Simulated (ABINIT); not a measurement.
# Zero-point renormalisation of the gap of BeTe by perturbation theory

Wanted: Fan–Migdal and Debye–Waller terms at the band edges of BeTe, and their convergence with the wavevector mesh.

Main program and level: ABINIT 10.8.3; DFT LDA, scalar-relativistic, plane waves, PseudoDojo norm-conserving pseudopotentials.

## (1) Starting point

It takes space group P6_3mc (No. 186, hexagonal). The conventional cell has a = 3.997 Å, b = 3.997 Å, c = 6.587 Å, α = 90.00°, β = 90.00°, γ = 120.00°. Be has 4 Te at 2.45 to 2.46 Å nearest. Nearest to Te lie 4 Be at 2.45 to 2.46 Å. Farther neighbours and most contacts between anions are not listed.

## (2) Relaxation

Band edges move by tens of meV for each per cent of volume, so cell and ions are relaxed before anything is read from the bands.

Input file relax.abi:

```
# relaxation
ionmov 2
optcell 2
ecutsm 0.5
dilatmx 1.08
ntime 40
tolmxf 2.0d-06
tolvrs 1.0d-14
prtwf 0
prtden 0
chksymtnons 0

# basis, mesh and filling
ecut 44.0
ngkpt 6 6 4
nshiftk 1
shiftk 0.0 0.0 0.0
istwfk *1
occopt 1
nband 20
nstep 100
diemac 9.0
prtebands 0
prtgsr 0

# cell and atoms
acell 3*1.0 Angstrom
rprim 
    3.99663755 0.0 0.0
    -1.99831878 3.46118965 0.0
    0.0 0.0 6.586771
ntypat 2
znucl 4 52
natom 4
typat 1 1 2 2
xred 
    0.66666667 0.33333333 0.500433
    0.33333333 0.66666667 0.000433
    0.66666667 0.33333333 0.874568
    0.33333333 0.66666667 0.374568
pp_dirpath "./pseudo"
pseudos "Be.upf, Te.upf"
```

On the command line:

```bash
$ OMP_NUM_THREADS=1 mpirun -n 8 abinit relax.abi > relax.log
```

Numbers of over 12 decimals in the logs are rounded to 6 here.

The log of the run:

```text
- input  file    -> relax.abi
- output file    -> relax.abo
- root for input  files -> relaxi
- root for output files -> relaxo

 Symmetries : space group P6_3 m c (#186); Bravais hP (primitive hexag.)
================================================================================
 Values of the parameters that define the memory need of the present run
     intxc =       0    ionmov =       2      iscf =       7    lmnmax =       6
[...]
xangst      1.9575353502E+00  1.1301835630E+00  3.2363305070E+00
[...]
xcart      3.6992056937E+00  2.1357374060E+00  6.1157783112E+00
[...]
xred      6.6666666667E-01  3.3333333333E-01  5.0072413296E-01
[...]
6.6666666667E-01  3.3333333333E-01  8.7427686704E-01
                       3.3333333333E-01  6.6666666667E-01  3.7427686704E-01
            znucl        4.00000   52.00000

================================================================================
[key lines of the parts left out:]
pressure_GPa:  -7.6526E-05
Total energy (etotal) [Ha]= -2.36976364818135E+02
```

The job ended after 4.5 min (8 MPI ranks of Arm Neoverse V2, shared host; peak memory 0.13 GiB).

The steps of the relaxation:

```csv
step,energy less that of the first step (eV),largest force (eV/Å),volume (Å³)
1,0.0000,0.0046,91.12
2,-0.0184,0.0063,90.17
3,-0.0589,0.0143,85.47
4,-0.0592,0.0123,85.82
5,-0.0592,0.0111,85.80
6,-0.0592,0.0015,85.77
7,-0.0593,0.0010,85.78
8,-0.0593,0.0013,85.79
9,-0.0593,0.0009,85.80
10,-0.0593,0.0002,85.80
11,-0.0593,0.0000,85.80
12,-0.0593,0.0000,85.80
```

```csv
"conventional cell, symmetrised",before,after,change
a (Å),3.997,3.915,-2.0 %
b (Å),3.997,3.915,-2.0 %
c (Å),6.587,6.463,-1.9 %
volume (Å³/atom),22.78,21.45,-5.8 %
```

Numbers from this step:

```yaml
free_energy: -6448.4554 eV
volume_per_atom: 21.45 Å³
pressure: -7.65e-5 GPa
```

The cell shrank by 5.8 % in volume.

## (3) Ground state

The ground state, with its potential written out for the Sternheimer part of the self-energy.

Input file gs.abi:

```
# ground state
tolvrs 1.0d-16
prtden 1
prtwf 1

# basis, mesh and filling
ecut 44.0
ngkpt 6 6 4
nshiftk 1
shiftk 0.0 0.0 0.0
istwfk *1
occopt 1
nband 20
nstep 100
diemac 9.0
prtebands 0
prtgsr 0

# cell and atoms
acell 3*1.0 Angstrom
rprim 
    3.915070707 0.0 0.0
    -1.957535356 3.390550689 0.0
    0.0 0.0 6.463300441
ntypat 2
znucl 4 52
natom 4
typat 1 1 2 2
xred 
    0.6666666667 0.3333333333 0.500724133
    0.3333333333 0.6666666667 0.000724133
    0.6666666667 0.3333333333 0.874276867
    0.3333333333 0.6666666667 0.374276867
pp_dirpath "./pseudo"
pseudos "Be.upf, Te.upf"

prtpot 1
```

On the command line:

```bash
$ OMP_NUM_THREADS=1 mpirun -n 8 abinit gs.abi > gs.log
```

The log of the run:

```text
- input  file    -> gs.abi
- output file    -> gs.abo
- root for input  files -> gsi
- root for output files -> gso

 Symmetries : space group P6_3 m c (#186); Bravais hP (primitive hexag.)
================================================================================
 Values of the parameters that define the memory need of the present run
     intxc =       0    ionmov =       0      iscf =       7    lmnmax =       6
     lnmax =       6     mgfft =      75  mpssoang =       3    mqgrid =    3648
[...]
xangst      1.9575353527E+00  1.1301835630E+00  3.2363305096E+00
[...]
xcart      3.6992056983E+00  2.1357374061E+00  6.1157783161E+00
[...]
xred      6.6666666667E-01  3.3333333333E-01  5.0072413300E-01
[...]
6.6666666667E-01  3.3333333333E-01  8.7427686700E-01
                       3.3333333333E-01  6.6666666667E-01  3.7427686700E-01
            znucl        4.00000   52.00000

================================================================================
[key lines of the parts left out:]
pressure_GPa:  -1.6859E-02
```

Wall time 20 s (8 MPI ranks); peak memory 0.11 GiB.

Numbers from this step:

```
free energy : -6448.4555 eV
pressure    : -0.01686 GPa
```

The run ends at a pressure of -0.02 GPa.

## (4) Phonons and first-order potentials

Phonons and first-order potentials on the 3×3×2 mesh, with the field response for the long-range dipole terms.

Input file dfpt.abi:

```
ndtset 7

# common to the responses
getwfk_filepath "gso_WFK"
nqpt 1
kptopt 3
rfphon 1
rfatpol 1 4
rfdir 1 1 1
tolvrs 1.0d-08
prtpot 1
prtwf 0
prepgkk 0

# d/dk
qpt1 0.0 0.0 0.0
kptopt1 2
rfphon1 0
rfelfd1 2
iscf1 -3
tolvrs1 0.0
tolwfr1 1.0d-18
prtwf1 1
prtpot1 0

# zone centre: displacements and field
qpt2 0.0 0.0 0.0
kptopt2 2
rfelfd2 3
getddk2 1

# the other wavevectors
qpt3 0.3333333333 0.0 0.0
qpt4 0.3333333333 0.3333333333 0.0
qpt5 0.0 0.0 0.5
qpt6 0.3333333333 0.0 0.5
qpt7 0.3333333333 0.3333333333 0.5
getwfq_filepath3 "gso_WFK"
getwfq_filepath4 "gso_WFK"
getwfq_filepath5 "gso_WFK"
getwfq_filepath6 "gso_WFK"
getwfq_filepath7 "gso_WFK"

# basis, mesh and filling
ecut 44.0
ngkpt 6 6 4
nshiftk 1
shiftk 0.0 0.0 0.0
istwfk *1
occopt 1
nband 20
nstep 100
diemac 9.0
prtebands 0
prtgsr 0

# cell and atoms
acell 3*1.0 Angstrom
rprim 
    3.915070707 0.0 0.0
    -1.957535356 3.390550689 0.0
    0.0 0.0 6.463300441
ntypat 2
znucl 4 52
natom 4
typat 1 1 2 2
xred 
    0.6666666667 0.3333333333 0.500724133
    0.3333333333 0.6666666667 0.000724133
    0.6666666667 0.3333333333 0.874276867
    0.3333333333 0.6666666667 0.374276867
pp_dirpath "./pseudo"
pseudos "Be.upf, Te.upf"
```

On the command line:

```bash
$ OMP_NUM_THREADS=1 mpirun -n 8 abinit dfpt.abi > dfpt.log
```

The log of the run:

```text
- input  file    -> dfpt.abi
- output file    -> dfpt.abo
- root for input  files -> dfpti
- root for output files -> dfpto

 DATASET    1 : space group P6_3 m c (#186); Bravais hP (primitive hexag.)
================================================================================
 Values of the parameters that define the memory need for DATASET  1 (RF).
     intxc =       0      iscf =      -3    lmnmax =       6     lnmax =       6
     mgfft =      75  mpssoang =       3    mqgrid =    3648     natom =       4
[...]
[...]
                       outvars : Printing only first  50 k-points.
           xangst      1.9575353527E+00  1.1301835630E+00  3.2363305096E+00
[...]
xcart      3.6992056983E+00  2.1357374061E+00  6.1157783161E+00
[...]
xred      6.6666666667E-01  3.3333333333E-01  5.0072413300E-01
[...]
6.6666666667E-01  3.3333333333E-01  8.7427686700E-01
                       3.3333333333E-01  6.6666666667E-01  3.7427686700E-01
            znucl        4.00000   52.00000

================================================================================
```

It took 35 min on 8 MPI ranks; peak memory 0.32 GiB.

ε∞:

```
7.81 0.00 0.00
0.00 7.81 0.00
0.00 0.00 7.54
```

The principal values of the ε∞ are 7.54, 7.81 and 7.81.

## (5) Bands for the sum, k-mesh 3×3×2

The sum over wavevectors needs wavefunctions at k + q, with a few empty bands.

Input file nscf3_30.abi:

```
# bands on the mesh of the sum
iscf -2
getden_filepath "gso_DEN"
tolwfr 1.0d-16
nbdbuf 4
prtwf 1

# basis, mesh and filling
ecut 44.0
ngkpt 3 3 2
nshiftk 1
shiftk 0.0 0.0 0.0
istwfk *1
occopt 1
nband 34
nstep 100
diemac 9.0
prtebands 0
prtgsr 0

# cell and atoms
acell 3*1.0 Angstrom
rprim 
    3.915070707 0.0 0.0
    -1.957535356 3.390550689 0.0
    0.0 0.0 6.463300441
ntypat 2
znucl 4 52
natom 4
typat 1 1 2 2
xred 
    0.6666666667 0.3333333333 0.500724133
    0.3333333333 0.6666666667 0.000724133
    0.6666666667 0.3333333333 0.874276867
    0.3333333333 0.6666666667 0.374276867
pp_dirpath "./pseudo"
pseudos "Be.upf, Te.upf"
```

On the command line:

```bash
$ OMP_NUM_THREADS=1 mpirun -n 8 abinit nscf3_30.abi > nscf3_30.log
```

The log of the run:

```text
- input  file    -> nscf3_30.abi
- output file    -> nscf3_30.abo
- root for input  files -> nscf3_30i
- root for output files -> nscf3_30o

 Symmetries : space group P6_3 m c (#186); Bravais hP (primitive hexag.)
================================================================================
 Values of the parameters that define the memory need of the present run
     intxc =       0    ionmov =       0      iscf =      -2    lmnmax =       6
     lnmax =       6     mgfft =      75  mpssoang =       3    mqgrid =    3648
[...]
typat      1  1  2  2
              wtk        0.05556    0.33333    0.11111    0.05556    0.33333    0.11111
           xangst      1.9575353527E+00  1.1301835630E+00  3.2363305096E+00
[...]
xcart      3.6992056983E+00  2.1357374061E+00  6.1157783161E+00
[...]
xred      6.6666666667E-01  3.3333333333E-01  5.0072413300E-01
[...]
6.6666666667E-01  3.3333333333E-01  8.7427686700E-01
                       3.3333333333E-01  6.6666666667E-01  3.7427686700E-01
            znucl        4.00000   52.00000

================================================================================
```

Run time: 7.7 s. Hardware: 8 MPI ranks; peak memory 0.08 GiB.

Numbers from this step:

```
gap on the mesh of this run : 2.084 eV
```

## (6) Self-energy, k-mesh 3×3×2, fine mesh 3×3×2

The Fan–Migdal and Debye–Waller terms at the band edges. High empty bands enter by the Sternheimer equation, and the divergence of polar coupling at the zone centre is integrated analytically.

Input file eph_q3.abi:

```
# electron-phonon self-energy
optdriver 7
eph_task 4
getddb_filepath "merged_DDB"
getdvdb_filepath "merged_DVDB"
getwfk_filepath "nscf3_30o_WFK"
getpot_filepath "gso_POT"
ddb_ngqpt 3 3 2
eph_ngqpt_fine 3 3 2
eph_stern 1
eph_intmeth 1
zcut 0.01 eV
tmesh 0.0 100.0 9
gw_qprange 0
symsigma 1
eph_frohl_ntheta 12
nfreqsp 241
freqspmax 2.4 eV
prtphdos 0
mixprec 1
boxcutmin 1.1
tolwfr 1.0d-14

# basis, mesh and filling
ecut 44.0
ngkpt 3 3 2
nshiftk 1
shiftk 0.0 0.0 0.0
istwfk *1
occopt 1
nband 30
nstep 100
diemac 9.0
prtebands 0
prtgsr 0

# cell and atoms
acell 3*1.0 Angstrom
rprim 
    3.915070707 0.0 0.0
    -1.957535356 3.390550689 0.0
    0.0 0.0 6.463300441
ntypat 2
znucl 4 52
natom 4
typat 1 1 2 2
xred 
    0.6666666667 0.3333333333 0.500724133
    0.3333333333 0.6666666667 0.000724133
    0.6666666667 0.3333333333 0.874276867
    0.3333333333 0.6666666667 0.374276867
pp_dirpath "./pseudo"
pseudos "Be.upf, Te.upf"
```

Input file mrgddb.in:

```
merged_DDB
merged
6
dfpto_DS2_DDB
dfpto_DS3_DDB
dfpto_DS4_DDB
dfpto_DS5_DDB
dfpto_DS6_DDB
dfpto_DS7_DDB
```

Input file mrgdv.in:

```
merged_DVDB
merged
28
dfpto_DS2_POT1
dfpto_DS2_POT3
dfpto_DS2_POT7
dfpto_DS2_POT9
dfpto_DS3_POT1
dfpto_DS3_POT2
dfpto_DS3_POT3
dfpto_DS3_POT7
dfpto_DS3_POT8
dfpto_DS3_POT9
dfpto_DS4_POT1
dfpto_DS4_POT3
dfpto_DS4_POT7
dfpto_DS4_POT9
dfpto_DS5_POT1
dfpto_DS5_POT3
dfpto_DS5_POT7
dfpto_DS5_POT9
dfpto_DS6_POT1
dfpto_DS6_POT2
dfpto_DS6_POT3
dfpto_DS6_POT7
dfpto_DS6_POT8
dfpto_DS6_POT9
dfpto_DS7_POT1
dfpto_DS7_POT3
dfpto_DS7_POT7
dfpto_DS7_POT9
```

On the command line:

```bash
$ OMP_NUM_THREADS=1 mpirun -n 8 abinit eph_q3.abi > eph_q3.log
```

The log of the run:

```text
- input  file    -> eph_q3.abi
- output file    -> eph_q3.abo
- root for input  files -> eph_q3i
- root for output files -> eph_q3o

 Symmetries : space group P6_3 m c (#186); Bravais hP (primitive hexag.)
================================================================================
 Values of the parameters that define the memory need of the present run
     intxc =       0    ionmov =       0      iscf =       7    lmnmax =       6
     lnmax =       6     mgfft =      45  mpssoang =       3    mqgrid =    3648
[...]
typat      1  1  2  2
           xangst      1.9575353527E+00  1.1301835630E+00  3.2363305096E+00
[...]
xcart      3.6992056983E+00  2.1357374061E+00  6.1157783161E+00
[...]
xred      6.6666666667E-01  3.3333333333E-01  5.0072413300E-01
[...]
6.6666666667E-01  3.3333333333E-01  8.7427686700E-01
                       3.3333333333E-01  6.6666666667E-01  3.7427686700E-01
             zcut      3.67493222E-04 Hartree
            znucl        4.00000   52.00000

================================================================================
```

The job ended after 7.4 s (8 MPI ranks; peak memory 0.12 GiB).

Bands 1 to 20 are filled; E_QP and Z are left blank where the level sits near a pole and the linearised equation fails. Self energy, by row:

```csv
T (K),k1,k2,k3,band,E_KS (eV),E_QP (eV),E_QP - E_KS (eV),Re Sigma(E_KS) (eV),Im Sigma(E_KS) (eV),Z,Fan-Migdal (eV),Debye-Waller (eV)
0,0,0,0,19,4.488,4.517,0.028,0.042,0,0.675,0.016,0.026
0,0,0,0,20,4.488,4.517,0.028,0.042,0,0.675,0.016,0.026
0,0,0,0,21,7.341,7.307,-0.034,-0.039,-0.001,0.862,-1.427,1.388
300,0,0,0,19,4.488,4.525,0.037,0.052,-0.001,0.703,-0.195,0.247
300,0,0,0,20,4.488,4.525,0.037,0.052,-0.001,0.703,-0.195,0.247
300,0,0,0,21,7.341,7.296,-0.045,-0.056,-0.002,0.8,-3.348,3.292
600,0,0,0,19,4.488,4.535,0.046,0.074,-0.001,0.629,-0.432,0.506
600,0,0,0,20,4.488,4.535,0.046,0.074,-0.001,0.629,-0.432,0.506
600,0,0,0,21,7.341,7.28,-0.06,-0.085,-0.004,0.708,-6.127,6.042
0,0.3333,0.3333,0,20,1.387,1.402,0.015,0.021,-0.005,0.704,0.031,-0.01
0,0.3333,0.3333,0,21,6.573,6.519,-0.054,-0.078,-0.003,0.688,-0.264,0.186
300,0.3333,0.3333,0,20,1.387,-,-,0.036,-0.017,-,-0.061,0.098
300,0.3333,0.3333,0,21,6.573,6.514,-0.059,-0.101,-0.007,0.583,-1.112,1.011
600,0.3333,0.3333,0,20,1.387,-,-,0.055,-0.036,-,-0.159,0.214
600,0.3333,0.3333,0,21,6.573,-,-,-0.151,-0.012,-,-2.169,2.018
```

Non-adiabatic Allen-Heine-Cardona theory, fixed cell. Table of shift of the fundamental gap, on the mass shell by temperature:

```csv
temperature (K),"shift of the fundamental gap, on the mass shell (meV)"
0,-120
100,-123
200,-135
300,-153
400,-175
500,-200
600,-225
700,-252
800,-279
```

## (7) The electron–phonon self-energy, k-mesh 6×6×4, fine mesh 6×6×4

A denser mesh for the sum, with the potentials interpolated from the coarse one.

eph_q6.abi, as its differences from eph_q3.abi of step 6:

```diff
@@ -5,6 +5,6 @@
 getdvdb_filepath "merged_DVDB"
-getwfk_filepath "nscf3_30o_WFK"
+getwfk_filepath "nscf6_30o_WFK"
 getpot_filepath "gso_POT"
 ddb_ngqpt 3 3 2
-eph_ngqpt_fine 3 3 2
+eph_ngqpt_fine 6 6 4
 eph_stern 1
@@ -25,3 +25,3 @@
 ecut 44.0
-ngkpt 3 3 2
+ngkpt 6 6 4
 nshiftk 1
```

On the command line:

```bash
$ OMP_NUM_THREADS=1 mpirun -n 8 abinit eph_q6.abi > eph_q6.log
```

The log of the run:

```text
- input  file    -> eph_q6.abi
- output file    -> eph_q6.abo
- root for input  files -> eph_q6i
- root for output files -> eph_q6o

 Symmetries : space group P6_3 m c (#186); Bravais hP (primitive hexag.)
================================================================================
 Values of the parameters that define the memory need of the present run
     intxc =       0    ionmov =       0      iscf =       7    lmnmax =       6
     lnmax =       6     mgfft =      45  mpssoang =       3    mqgrid =    3648
[...]
typat      1  1  2  2
           xangst      1.9575353527E+00  1.1301835630E+00  3.2363305096E+00
[...]
xcart      3.6992056983E+00  2.1357374061E+00  6.1157783161E+00
[...]
xred      6.6666666667E-01  3.3333333333E-01  5.0072413300E-01
[...]
6.6666666667E-01  3.3333333333E-01  8.7427686700E-01
                       3.3333333333E-01  6.6666666667E-01  3.7427686700E-01
             zcut      3.67493222E-04 Hartree
            znucl        4.00000   52.00000

================================================================================
```

Wall time 18 s (8 MPI ranks); peak memory 0.15 GiB; 2.3 min of CPU time.

Bands 1 to 20 are filled; E_QP and Z are left blank where the level sits near a pole and the linearised equation fails. Self energy, by row:

```csv
T (K),k1,k2,k3,band,E_KS (eV),E_QP (eV),E_QP - E_KS (eV),Re Sigma(E_KS) (eV),Im Sigma(E_KS) (eV),Z,Fan-Migdal (eV),Debye-Waller (eV)
0,0,0,0,19,4.488,4.52,0.031,0.034,0,0.91,0.006,0.028
0,0,0,0,20,4.488,4.52,0.031,0.034,0,0.91,0.006,0.028
0,0,0,0,21,7.341,-,-,-0.135,-0.054,-,-1.547,1.412
300,0,0,0,19,4.488,4.545,0.056,0.064,-0.001,0.876,-0.209,0.274
300,0,0,0,20,4.488,4.545,0.056,0.064,-0.001,0.876,-0.209,0.274
300,0,0,0,21,7.341,-,-,-0.24,-0.241,-,-3.767,3.527
600,0,0,0,19,4.488,4.577,0.089,0.11,-0.002,0.806,-0.449,0.559
600,0,0,0,20,4.488,4.577,0.089,0.11,-0.002,0.806,-0.449,0.559
600,0,0,0,21,7.341,-,-,-0.39,-0.466,-,-6.9,6.511
0,0.3333,0.3333,0,20,1.387,1.403,0.017,0.025,-0.005,0.675,0.033,-0.008
0,0.3333,0.3333,0,21,6.573,6.515,-0.058,-0.067,-0.001,0.866,-0.265,0.198
300,0.3333,0.3333,0,20,1.387,-,-,0.084,-0.029,-,-0.031,0.115
300,0.3333,0.3333,0,21,6.573,6.487,-0.086,-0.116,-0.005,0.741,-1.243,1.126
600,0.3333,0.3333,0,20,1.387,-,-,0.156,-0.064,-,-0.092,0.248
600,0.3333,0.3333,0,21,6.573,6.455,-0.118,-0.197,-0.009,0.596,-2.445,2.248
```

Non-adiabatic Allen-Heine-Cardona theory, fixed cell. The shift of the fundamental gap, on the mass shell by temperature:

```csv
temperature (K),"shift of the fundamental gap, on the mass shell (meV)"
0,-101
100,-115
200,-144
300,-180
400,-221
500,-263
600,-307
700,-352
800,-396
```

On the mass shell the zero-point shift moves by +19 meV from the mesh before.

## (8) The electron–phonon self-energy, k-mesh 9×9×6, fine mesh 9×9×6

A denser mesh for the sum, with the potentials interpolated from the coarse one.

eph_q9.abi, as its differences from eph_q6.abi of step 7:

```diff
@@ -5,6 +5,6 @@
 getdvdb_filepath "merged_DVDB"
-getwfk_filepath "nscf6_30o_WFK"
+getwfk_filepath "nscf9_30o_WFK"
 getpot_filepath "gso_POT"
 ddb_ngqpt 3 3 2
-eph_ngqpt_fine 6 6 4
+eph_ngqpt_fine 9 9 6
 eph_stern 1
@@ -25,3 +25,3 @@
 ecut 44.0
-ngkpt 6 6 4
+ngkpt 9 9 6
 nshiftk 1
```

On the command line:

```bash
$ OMP_NUM_THREADS=1 mpirun -n 8 abinit eph_q9.abi > eph_q9.log
```

The log of the run:

```text
- input  file    -> eph_q9.abi
- output file    -> eph_q9.abo
- root for input  files -> eph_q9i
- root for output files -> eph_q9o

 Symmetries : space group P6_3 m c (#186); Bravais hP (primitive hexag.)
================================================================================
 Values of the parameters that define the memory need of the present run
     intxc =       0    ionmov =       0      iscf =       7    lmnmax =       6
     lnmax =       6     mgfft =      45  mpssoang =       3    mqgrid =    3648
[...]
typat      1  1  2  2
           xangst      1.9575353527E+00  1.1301835630E+00  3.2363305096E+00
[...]
xcart      3.6992056983E+00  2.1357374061E+00  6.1157783161E+00
[...]
xred      6.6666666667E-01  3.3333333333E-01  5.0072413300E-01
[...]
6.6666666667E-01  3.3333333333E-01  8.7427686700E-01
                       3.3333333333E-01  6.6666666667E-01  3.7427686700E-01
             zcut      3.67493222E-04 Hartree
            znucl        4.00000   52.00000

================================================================================
```

The job ended after 38 s (8 MPI ranks; peak memory 0.2 GiB).

Bands 1 to 20 are filled; E_QP and Z are left blank where the level sits near a pole and the linearised equation fails. Self energy, by row:

```csv
T (K),k1,k2,k3,band,E_KS (eV),E_QP (eV),E_QP - E_KS (eV),Re Sigma(E_KS) (eV),Im Sigma(E_KS) (eV),Z,Fan-Migdal (eV),Debye-Waller (eV)
0,0,0,0,19,4.488,4.519,0.03,0.032,-0.001,0.936,0.003,0.029
0,0,0,0,20,4.488,4.519,0.03,0.032,-0.001,0.936,0.003,0.029
0,0,0,0,21,7.341,7.298,-0.042,-0.07,-0.008,0.601,-1.489,1.418
300,0,0,0,19,4.488,4.547,0.058,0.067,-0.001,0.872,-0.218,0.285
300,0,0,0,20,4.488,4.547,0.058,0.067,-0.001,0.872,-0.218,0.285
300,0,0,0,21,7.341,-,-,-0.229,-0.026,-,-3.862,3.633
600,0,0,0,19,4.488,4.581,0.092,0.118,-0.003,0.778,-0.463,0.581
600,0,0,0,20,4.488,4.581,0.092,0.118,-0.003,0.778,-0.463,0.581
600,0,0,0,21,7.341,-,-,-0.435,-0.054,-,-7.157,6.721
0,0.3333,0.3333,0,20,1.387,1.385,-0.002,-0.004,-0.019,0.565,0.004,-0.008
0,0.3333,0.3333,0,21,6.573,6.517,-0.056,-0.062,-0.001,0.915,-0.262,0.201
300,0.3333,0.3333,0,20,1.387,-,-,-0.013,-0.046,-,-0.133,0.121
300,0.3333,0.3333,0,21,6.573,6.478,-0.095,-0.111,-0.003,0.854,-1.282,1.171
600,0.3333,0.3333,0,20,1.387,-,-,-0.028,-0.084,-,-0.288,0.259
600,0.3333,0.3333,0,21,6.573,6.421,-0.152,-0.191,-0.008,0.793,-2.529,2.338
```

Non-adiabatic Allen-Heine-Cardona theory, fixed cell. Shift of the fundamental gap, on the mass shell against temperature:

```csv
temperature (K),"shift of the fundamental gap, on the mass shell (meV)"
0,-94
100,-109
200,-140
300,-178
400,-221
500,-265
600,-309
700,-356
800,-402
```

On the mass shell the zero-point shift moves by +7 meV from the mesh before.

(Part 1 of 3 ends here.)

[Launcher and loader lines and one remark on files are left out of these logs.]

[Logs are printed without paths, hosts, clocks, repeated set-up lines and the standing remarks that a program may print on its own settings, such as how far it seeks lower states.]

[Hosts, paths, dates, database ids (printed as entryN), source tags and the programs' standing remarks are cut or masked in the printed files.]
